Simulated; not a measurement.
Records of electronic-structure calculations.

```json
{"subject": "How BAs (F-43m) expands on warming", "lattice_ang": [[0.0, 2.3919, 2.3919], [2.3919, 0.0, 2.3919], [2.3919, 2.3919, 0.0]], "atoms": [["B", 0.0, 0.0, 0.0], ["As", 0.25, 0.25, 0.25]], "method": "DFT r2SCAN, scalar-relativistic, plane waves, PAW", "program": "unnamed code", "settings_of_one_run": "cutoff 580 eV, 12×12×12 k-mesh, fixed occupations, search for lower states off, highest temperature 800 K, menu sort level, 4×4×4 q-mesh, PAW set soft 2", "cost": "4 runs, 1.6 h in all on 8 threads of Arm Neoverse N1, shared host (the runs of this entry)", "notes": "The program’s warnings: phonon interpolation lacks quadrupole term and thermal expansion settings.", "results": {"settings_of_these_figures": "r2SCAN, 580 eV, k 12×12×12, q 4×4×4", "volume_expansion_coefficient_at_298_k": "12.63 1e-6/K", "c_p_at_298_k": "17.16 J/mol-atom/K", "entropy_at_298_k": "15.58 J/mol-atom/K", "isothermal_bulk_modulus_at_298_k": "136.7 GPa", "grueneisen_parameter_at_298_k": "0.8398", "volume_at_298_k": "13.81 Å³/atom", "principal_linear_expansion_coefficients_at_298_k": "4.21, 4.21, 4.21 1e-6/K"}}
```

[Logs are printed without paths, hosts, clocks, repeated set-up lines and the standing remarks that a program may print on its own settings, such as how far it seeks lower states.]

[Hosts, paths, dates, database ids (printed as entryN), source tags and the programs' standing remarks are cut or masked in the printed files.]

[A step with changed settings may run another functional than the one named; its input shows which.]
